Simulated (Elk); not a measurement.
**Does VAu4 carry moments in Elk?**

Wanted: the moments of VAu4 and the energy gained by spin polarisation.

Calculated with Elk 11.2.3 (patched build); PBE; all-electron APW+lo, Dirac cores, scalar-relativistic bands.

**1. The starting structure**

Symmetry: I4/m, No. 87, tetragonal system. The conventional cell has a = 6.491 Å, b = 6.491 Å, c = 4.030 Å, α = 90.00°, β = 90.00°, γ = 90.00°. V has 12 Au at 2.86 to 2.90 Å nearest. Nearest to Au lie 9 Au at 2.83 to 2.98 Å and 3 V at 2.86 to 2.90 Å. Farther neighbours are not listed.

The cell comes from a database of computed structures and need not be the stable phase.

**2. Run 1 (ferro +)**

Parallel moments need no larger cell; this start tests for a ferromagnetic state only.

The last three numbers of an atom's line are a seed field in its sphere. It points against the wanted moment and shrinks by the factor reducebf each loop.

Contents of elk.in:

```
tasks
  0

xctype
  20

rgkmax
  7.0

nempty
  8

swidth
  0.001837

reducebf
  0.5

epsengy
  1e-05

maxscl
  100

lmaxi
  3

spinpol
  .true.

sppath
  './'

avec
  -6.13315371076 6.13315371076 3.80785109125
  6.13315371076 -6.13315371076 3.80785109125
  6.13315371076 6.13315371076 -3.80785109125

atoms
  2
  'V.in'
  1
  0.0000000000 0.0000000000 0.0000000000   0.000000 0.000000 -0.075000
  'Au.in'
  4
  0.6034164200 0.2047435500 0.8081599700   0.000000 0.000000 0.000000
  0.3965835800 0.7952564500 0.1918400300   0.000000 0.000000 0.000000
  0.2047435500 0.3965835800 0.6013271300   0.000000 0.000000 0.000000
  0.7952564500 0.6034164200 0.3986728700   0.000000 0.000000 0.000000

ngridk
  12 12 12
```

The run is started by

```bash
$ OMP_NUM_THREADS=16 elk
```

Numbers of over 12 decimals in the logs are rounded to 6 here.

The log of the run:

```text
Warning(init1): few empty states an atom for a second variation :    8.000000000
 they are its basis, with spin, DFT+U, afieldc (12 by default), in Hartree-Fock and RDMFT; 30 and more for pressures
Warning(gndstate): core states of species 2 leak from the muffin-tin :   0.2178035625E-03

--- INFO.OUT ---
┌─────────────────────────┐
│ Elk code version 11.2.3 │
└─────────────────────────┘

All units are atomic (Hartree, Bohr, etc.)

┌─────────────────────────────────────────────────┐
│ Ground-state run starting from atomic densities │
└─────────────────────────────────────────────────┘

Lattice vectors :
  -6.133153711       6.133153711       3.807851091
   6.133153711      -6.133153711       3.807851091
   6.133153711       6.133153711      -3.807851091

Reciprocal lattice vectors :
 -0.1105084026E-16  0.5122311949      0.8250303329
  0.5122311949     -0.1105084026E-16  0.8250303329
  0.5122311949      0.5122311949      0.2749046861E-16

Unit cell volume      :    572.9380247
Brillouin zone volume :   0.4329442326

Muffin-tin inner radius fraction :   0.1000000000E-01

Nuclei treated as point charges

Species : 1 (V)
 parameters loaded from : V.in
 name : vanadium
 nuclear charge    :   -23.00000000
 electronic charge :    23.00000000
 atomic mass :    92860.67382
 muffin-tin radius :    2.400000000
 number of radial points in muffin-tin :    993
 inner part over the whole radius :   0.9920165687E-02
 number on inner part of muffin-tin    :    699
 approximate nuclear radius :   0.6897515165E-04
 number of mesh points to nuclear radius :    327
 atomic positions (lattice), magnetic fields (Cartesian) :
  1 :   0.00000000  0.00000000  0.00000000    0.00000000  0.00000000 -0.07500000

Species : 2 (Au)
 parameters loaded from : Au.in
 name : gold
 nuclear charge    :   -79.00000000
 electronic charge :    79.00000000
 atomic mass :    359048.0562
 muffin-tin radius :    2.651947224
 number of radial points in muffin-tin :   1393
 inner part over the whole radius :   0.9965142308E-02
 number on inner part of muffin-tin    :    999
 approximate nuclear radius :   0.1033733540E-03
 number of mesh points to nuclear radius :    525
 atomic positions (lattice), magnetic fields (Cartesian) :
  1 :  -0.39658358  0.20474355 -0.19184003    0.00000000  0.00000000  0.00000000
  2 :   0.39658358 -0.20474355  0.19184003    0.00000000  0.00000000  0.00000000
  3 :   0.20474355  0.39658358 -0.39867287    0.00000000  0.00000000  0.00000000
  4 :  -0.20474355 -0.39658358  0.39867287    0.00000000  0.00000000  0.00000000

Total number of atoms per unit cell :    5
Total muffin-tin volume :    370.4009500
 ratio of muffin-tin to unit cell volume :   0.6464939208

Spin treatment :
 spin-polarised
 global magnetic field (Cartesian) :    0.000000000       0.000000000       0.000000000
 collinear magnetisation in z-direction

Number of Bravais lattice symmetries :   16
Number of crystal symmetries         :    8
Crystal has inversion symmetry
Real symmetric eigensolver will be used

k-point grid :     12    12    12
k-point offset :    0.000000000       0.000000000       0.000000000
k-point set is reduced with full crystal symmetry group
Total number of k-points :      242

Muffin-tin radius times maximum |G+k| :    7.000000000
 using average radius
Maximum |G+k| for APW functions       :    2.690695573
Maximum (1/2)|G+k|²                   :    3.619921334
Maximum |G| for potential and density :    12.00000000
Constant for pseudocharge density :    8
 order of it for each species :   15  15
 order of it for pair densities of each species (exact exchange by exxq0 0: 15) :    8  10
Radial integration step length :    1

G-vector grid sizes :     40    40    40
Number of G-vectors :    16723

Maximum angular momentum used for
 APW functions            :    8
 outer part of muffin-tin :    6
 inner part of muffin-tin :    3

Total nuclear charge    :   -339.0000000
Total core charge       :    202.0000000
Total valence charge    :    137.0000000
Total excess charge     :    0.000000000
Total electronic charge :    339.0000000

Effective Wigner radius, rₛ :   0.7389353551

Number of empty states         :     40
Total number of valence states :    218
Total number of core states    :    202

Third-order local-orbitals added for an l without core states : T
Total number of local-orbitals :    170

Exchange-correlation functional :     20     0     0
 Perdew-Burke-Ernzerhof, Phys. Rev. Lett. 77, 3865 (1996)
 gradient requirement :    1
 generalised gradient approximation (GGA)

Smearing type :    3
 Fermi-Dirac
Smearing width :   0.1837000000E-02
Effective electronic temperature (K) :    580.0787206

Mixing type :    3
 Broyden mixing, J. Phys. A: Math. Gen. 17, L317 (1984)

Kohn-Sham potential initialised from atomic data

┌──────────────────────────────┐
│ Self-consistent loop started │
└──────────────────────────────┘

┌─────────────────┐
│ Loop number : 1 │
└─────────────────┘

Energies :
 Fermi                       :     0.145640
 sum of occupied eigenvalues :     -47447.046399014
 electron kinetic            :      88474.186898257
 core electron kinetic       :      84891.636827997
 Coulomb                     :     -164108.99359691
 Coulomb potential           :     -134032.44271757
 nuclear-nuclear             :     -7198.2454258253
 electron-nuclear            :     -179969.08889618
 Hartree                     :      23058.340725091
 Madelung                    :     -97092.772238130
 xc potential                :     -1888.6957492882
 xc effective B-field        :    -0.105208
 external B-field            :      0.000000
 exchange                    :     -1485.2052621891
 correlation                 :     -20.479951946127
 electron entropic           :    -0.18469894031566E-02
 total energy                :     -77140.493759780
 (external B-field energy excluded from total)

Density of states at Fermi energy :    168.6499473
 (states/Hartree/unit cell)

Estimated indirect band gap :   0.3331384399E-04
 from k-point 234 to k-point 76
Estimated direct band gap   :   0.4443010899E-03
 at k-point 119

Charges :
 core                        :    202.0000000
 valence                     :    137.0000000
 interstitial                :    6.652743942
 muffin-tins (core leakage)
  species : 1 (V)
   atom 1                    :    23.00306702     ( -0.2221825124E-06)
  species : 2 (Au)
   atom 1                    :    77.33604726     (  0.2416924489E-03)
   atom 2                    :    77.33604726     (  0.2416924489E-03)
   atom 3                    :    77.33604726     (  0.2416924489E-03)
   atom 4                    :    77.33604726     (  0.2416924489E-03)
 total in muffin-tins        :    332.3472561
[...]
atom 1                    :   0.1975238597E-01
   atom 2                    :   0.1975238597E-01
   atom 3                    :   0.1975238597E-01
   atom 4                    :   0.1975238597E-01
 total in muffin-tins        :    2.504578147
 total moment                :    2.592509656

┌─────────────────┐
│ Loop number : 2 │
└─────────────────┘

Energies :
 Fermi                       :     0.149490
 sum of occupied eigenvalues :     -47447.755624867
 electron kinetic            :      88472.585035414
 core electron kinetic       :      84889.113853798
 Coulomb                     :     -164111.22058217
 Coulomb potential           :     -134026.57742137
 nuclear-nuclear             :     -7198.2454258253
 electron-nuclear            :     -179979.50151993
 Hartree                     :      23066.526363583
 Madelung                    :     -97097.931871482
 xc potential                :     -1893.6728633868
 xc effective B-field        :    -0.99568206275941E-01
 external B-field            :      0.000000
 exchange                    :     -1485.2626181538
 correlation                 :     -20.481619709167
 electron entropic           :    -0.18443501409280E-02
 total energy                :     -77144.381628968
 (external B-field energy excluded from total)

Density of states at Fermi energy :    169.8345814
 (states/Hartree/unit cell)

Estimated indirect band gap :   0.2138861430E-04
 from k-point 58 to k-point 67
Estimated direct band gap   :   0.6030820481E-03
 at k-point 148

Charges :
 core                        :    202.0000000
 valence                     :    137.0000000
 interstitial                :    6.635249584
 muffin-tins (core leakage)
  species : 1 (V)
   atom 1                    :    22.76914354     ( -0.2221823543E-06)
  species : 2 (Au)
   atom 1                    :    77.39890172     (  0.2407751832E-03)
   atom 2                    :    77.39890172     (  0.2407751832E-03)
   atom 3                    :    77.39890172     (  0.2407751832E-03)
   atom 4                    :    77.39890172     (  0.2407751832E-03)
 total in muffin-tins        :    332.3647504
 total calculated charge     :    338.9971010
 total charge                :    339.0000000
 error                       :   0.2898983327E-02

Moments :
 interstitial                :   0.9574666687E-01
 muffin-tins
  species : 1 (V)
   atom 1                    :    2.347428725
  species : 2 (Au)
   atom 1                    :   0.1233628620E-01
   atom 2                    :   0.1233628620E-01
   atom 3                    :   0.1233628620E-01
   atom 4                    :   0.1233628620E-01
 total in muffin-tins        :    2.396773870
 total moment                :    2.492520536

RMS change in Kohn-Sham potential (target) :    2.860256259     (  0.1000000000E-05)
Absolute change in total energy (target)   :    3.887869188     (  0.1000000000E-04)

[... loops 3 to 30 left out ...]

┌──────────────────┐
│ Loop number : 31 │
└──────────────────┘

Energies :
 Fermi                       :     0.314438
 sum of occupied eigenvalues :     -47420.348455117
 electron kinetic            :      88510.726975445
 core electron kinetic       :      84892.580856551
 Coulomb                     :     -164144.16141542
 Coulomb potential           :     -133958.68970602
 nuclear-nuclear             :     -7198.2454258253
 electron-nuclear            :     -180114.93004726
 Hartree                     :      23169.014057665
 Madelung                    :     -97164.816562408
 xc potential                :     -1972.3201528976
 xc effective B-field        :    -0.65572018905086E-01
 external B-field            :      0.000000
 exchange                    :     -1487.0176506851
 correlation                 :     -20.493798712479
 electron entropic           :    -0.12884236482772E-02
 total energy                :     -77140.947177795
 (external B-field energy excluded from total)

Density of states at Fermi energy :    113.7743918
 (states/Hartree/unit cell)

Estimated indirect band gap :   0.3186294229E-04
 from k-point 48 to k-point 125
Estimated direct band gap   :   0.3818095989E-03
 at k-point 123

Charges :
 core                        :    202.0000000
 valence                     :    137.0000000
 interstitial                :    5.895136791
 muffin-tins (core leakage)
  species : 1 (V)
   atom 1                    :    21.35086332     ( -0.2221835729E-06)
  species : 2 (Au)
   atom 1                    :    77.93849997     (  0.2178035620E-03)
   atom 2                    :    77.93849997     (  0.2178035620E-03)
   atom 3                    :    77.93849997     (  0.2178035620E-03)
   atom 4                    :    77.93849997     (  0.2178035620E-03)
 total in muffin-tins        :    333.1048632
 total calculated charge     :    338.9970368
 total charge                :    339.0000000
 error                       :   0.2963243254E-02

Moments :
 interstitial                :   0.1491881089
 muffin-tins
  species : 1 (V)
   atom 1                    :    1.786527001
  species : 2 (Au)
   atom 1                    :  -0.7903494270E-02
   atom 2                    :  -0.7903494270E-02
   atom 3                    :  -0.7903494270E-02
   atom 4                    :  -0.7903494270E-02
 total in muffin-tins        :    1.754913023
 total moment                :    1.904101132

RMS change in Kohn-Sham potential (target) :   0.1041617174E-06 (  0.1000000000E-05)
Absolute change in total energy (target)   :   0.1385953510E-05 (  0.1000000000E-04)

Convergence targets achieved

┌──────────────────┐
│ Loop number : 32 │
└──────────────────┘

Energies :
 Fermi                       :     0.314438
 sum of occupied eigenvalues :     -47420.348456787
 electron kinetic            :      88510.726969030
 core electron kinetic       :      84892.580854501
 Coulomb                     :     -164144.16141440
 Coulomb potential           :     -133958.68972170
 nuclear-nuclear             :     -7198.2454258253
 electron-nuclear            :     -180114.93002865
 Hartree                     :      23169.014040070
 Madelung                    :     -97164.816553551
 xc potential                :     -1972.3201327107
 xc effective B-field        :    -0.65571440138439E-01
 external B-field            :      0.000000
 exchange                    :     -1487.0176501647
 correlation                 :     -20.493798758883
 electron entropic           :    -0.12884164080414E-02
 total energy                :     -77140.947182711
 (external B-field energy excluded from total)

Density of states at Fermi energy :    113.7736267
 (states/Hartree/unit cell)

Estimated indirect band gap :   0.3195886536E-04
 from k-point 48 to k-point 125
Estimated direct band gap   :   0.3822144189E-03
 at k-point 123

Charges :
 core                        :    202.0000000
 valence                     :    137.0000000
 interstitial                :    5.895137114
 muffin-tins (core leakage)
  species : 1 (V)
   atom 1                    :    21.35086370     ( -0.2221841182E-06)
  species : 2 (Au)
   atom 1                    :    77.93849980     (  0.2178035625E-03)
   atom 2                    :    77.93849980     (  0.2178035625E-03)
   atom 3                    :    77.93849980     (  0.2178035625E-03)
   atom 4                    :    77.93849980     (  0.2178035625E-03)
 total in muffin-tins        :    333.1048629
 total calculated charge     :    338.9970368
 total charge                :    339.0000000
 error                       :   0.2963243358E-02

Moments :
 interstitial                :   0.1491880533
 muffin-tins
  species : 1 (V)
   atom 1                    :    1.786519208
  species : 2 (Au)
   atom 1                    :  -0.7903259128E-02
   atom 2                    :  -0.7903259128E-02
   atom 3                    :  -0.7903259128E-02
   atom 4                    :  -0.7903259128E-02
 total in muffin-tins        :    1.754906171
 total moment                :    1.904094225

┌──────────────────────────────┐
│ Self-consistent loop stopped │
└──────────────────────────────┘

Warning : core states of species 2 leak from the muffin-tin :   0.2178035625E-03

Wrote STATE.OUT
```

Run time: 28 min. Hardware: 16 threads of Arm Neoverse V2, shared host; peak memory 3.4 GiB; 6.6 h of CPU time.

Spin moment in the muffin-tin sphere by atom:

```csv
atom,spin moment in the muffin-tin sphere (μB)
V1,1.79
Au2,-0.01
Au3,-0.01
Au4,-0.01
Au5,-0.01
```

Read from the output:

- density of states at the Fermi level: 4.181 states/eV/cell
- moment between the spheres: 0.1492 μB
- magnetization: 1.904 μB
- final state: ferromagnetic

After 32 cycles the largest moment stands at 1.79 μB.

(Continued in part 2 of 2.)

[Logs and program files are shortened in this print: banners, set-up blocks, solver, clock and traceback lines can be left out without a mark of their own.]

[Logs are printed without paths, hosts, clocks, repeated set-up lines and the standing remarks that a program may print on its own settings, such as how far it seeks lower states.]

[Hosts, paths, dates, database ids (printed as entryN), source tags and the programs' standing remarks are cut or masked in the printed files.]

[Where a cell is said to come from a database of computed structures, the database is the Materials Project.]
